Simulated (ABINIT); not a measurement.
# AlN: shift of the fundamental gap against temperature, fitted and tested on a withheld row

System: AlN, 1 Al and 1 N in the cell, space group Fm-3m. Cell as run: a = 2.831, b = 2.831, c = 2.831 Å, angles 60.0, 60.0, 60.0°, 2 atoms. From the study “AlN: electron–phonon self-energy of the band edges in ABINIT”.

Method: DFT LDA, scalar-relativistic, plane waves, PseudoDojo norm-conserving pseudopotentials (ABINIT 10.8.3). Settings shared by all rows: cutoff 42 Ha, 24×24×24 k-mesh, fixed occupations, 4×4×4 q-mesh, fine mesh 24×24×24, 14 bands, sternheimer 1, zcut 0.01 eV, froehlich correction on. The Fröhlich pole makes the plain sum converge as a + b/N at large N. The last two meshes, N = 16 and 24, extrapolate to a = -334 meV, against -352 meV with the analytic term on the densest mesh; coarser meshes do not yet follow the law. Without the analytic Fröhlich term at the zone centre the densest mesh gives -268 meV against -352 meV with it. The difference is the size of the analytic term on this mesh.

Non-adiabatic Allen-Heine-Cardona theory, fixed cell.

Computed values, one withheld:

```
temperature (K)  shift of the fundamental gap (meV)
              0                                -352
            100                                -354
            200                                -363
            300                                -378
            400                                   ?
            500                                -426
            600                                -456
            700                                -488
            800                                -521
```

What shift of the fundamental gap should the row at temperature = 400 K hold? Fit a suitable law to the other rows.

**Law.** In a one-oscillator model the gap shift follows the Bose–Einstein number n = 1/(exp(Θ/T) − 1). A scan over Θ on the fitted rows gives the least misfit at Θ = 760 K, and the rest is a straight line in n. In symbols, ΔE = c0 + c1 n, with shift of the fundamental gap in meV.

**Fit.** Least squares on 8 rows: the means are 0.240288 for n and -417.25 for the value; the sums about the means are Sxx = 0.435918 and Sxy = -114.49. So c1 = Sxy/Sxx = -262.64 and c0 = -417.25 − c1 × 0.240288 = -354.14.

```
temperature (K)         n  computed     fit  computed − fit
              0         0      -352  -354.1             2.1
            100  5.007e-4      -354  -354.3             0.3
            200  0.022883      -363  -360.1            -2.9
            300  0.086241      -378  -376.8            -1.2
            500   0.27994      -426  -427.7             1.7
            600   0.39231      -456  -457.2             1.2
            700    0.5098      -488  -488.0             0.0
            800   0.63063      -521  -519.8            -1.2
```

An adiabatic single oscillator would have c0 = c1/2 = -131 meV; the fit has c0 = -354 meV. The two need not agree: several modes take part, and in a polar crystal a non-adiabatic part adds to the shift at all temperatures.

**Prediction.** At temperature = 400 K, n = 0.17587, so the law predicts -400.3 meV. The computed value is -400 meV, within one unit of its last digit of the prediction. The row lies between fitted rows, so this is an interpolation. The miss is of the size of the rounding of the printed values.

Measured cost of this study's runs, whether or not they are used above (ABINIT, LDA, AlN, 2 atoms, cutoff 42 Ha, q-mesh 4×4×4), all on 4 MPI ranks of Arm Neoverse V1, shared host:

| run | k-mesh | dense mesh | wall time |
| --- | --- | --- | --- |
| phonons and first-order potentials by linear response | 8×8×8 | – | 6.6 min |
| electron-phonon self-energy | 24×24×24 | 24×24×24 | 89 s |

Each time is that of one step. Some steps read the files of earlier runs, which need not all be listed here.

[Launcher and loader lines and one remark on files are left out of these logs.]

[Logs are printed without paths, hosts, clocks, repeated set-up lines and the standing remarks that a program may print on its own settings, such as how far it seeks lower states.]

[Hosts, paths, dates, database ids (printed as entryN), source tags and the programs' standing remarks are cut or masked in the printed files.]
